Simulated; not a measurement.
Computed results, one entry a study.

**Si3Cl8 (F-43c): relaxation for a chemical potential**

The cell holds 44 atoms: 12 Si and 32 Cl. Cell: a = 12.724 Å, b = 12.724 Å, c = 12.724 Å, α = 60.0°, β = 60.0°, γ = 60.0°.

* method: plane-wave PAW DFT, PBEsol; relaxation of a reference phase for chemical potentials; PAW set soft_1
* program: unnamed code
* settings: cutoff 420 eV, 3×3×3 k-mesh, smearing width 0.01 eV, PAW set soft 1
* cost: 1 run, 1.8 min in all on 4 threads of Intel Xeon 6975P-C (Granite Rapids), shared host (the runs of this entry)
* formation energy from Si (diamond) and Cl (Cl2 molecule): -1.171 eV/atom
* volume per atom, start and end: 34.76 and 33.10 Å³
* cell vectors at the end, lengths: 12.724, 12.724, 12.724 Å

The cell shrank by 4.8 % in volume. First to last step the energy falls by 0.052 eV, across changes of basis; the largest move, 0.031 Å, is that of Cl40 and 23 other atoms alike.

[Hosts, paths, dates, database ids (printed as entryN), source tags and the programs' standing remarks are cut or masked in the printed files.]
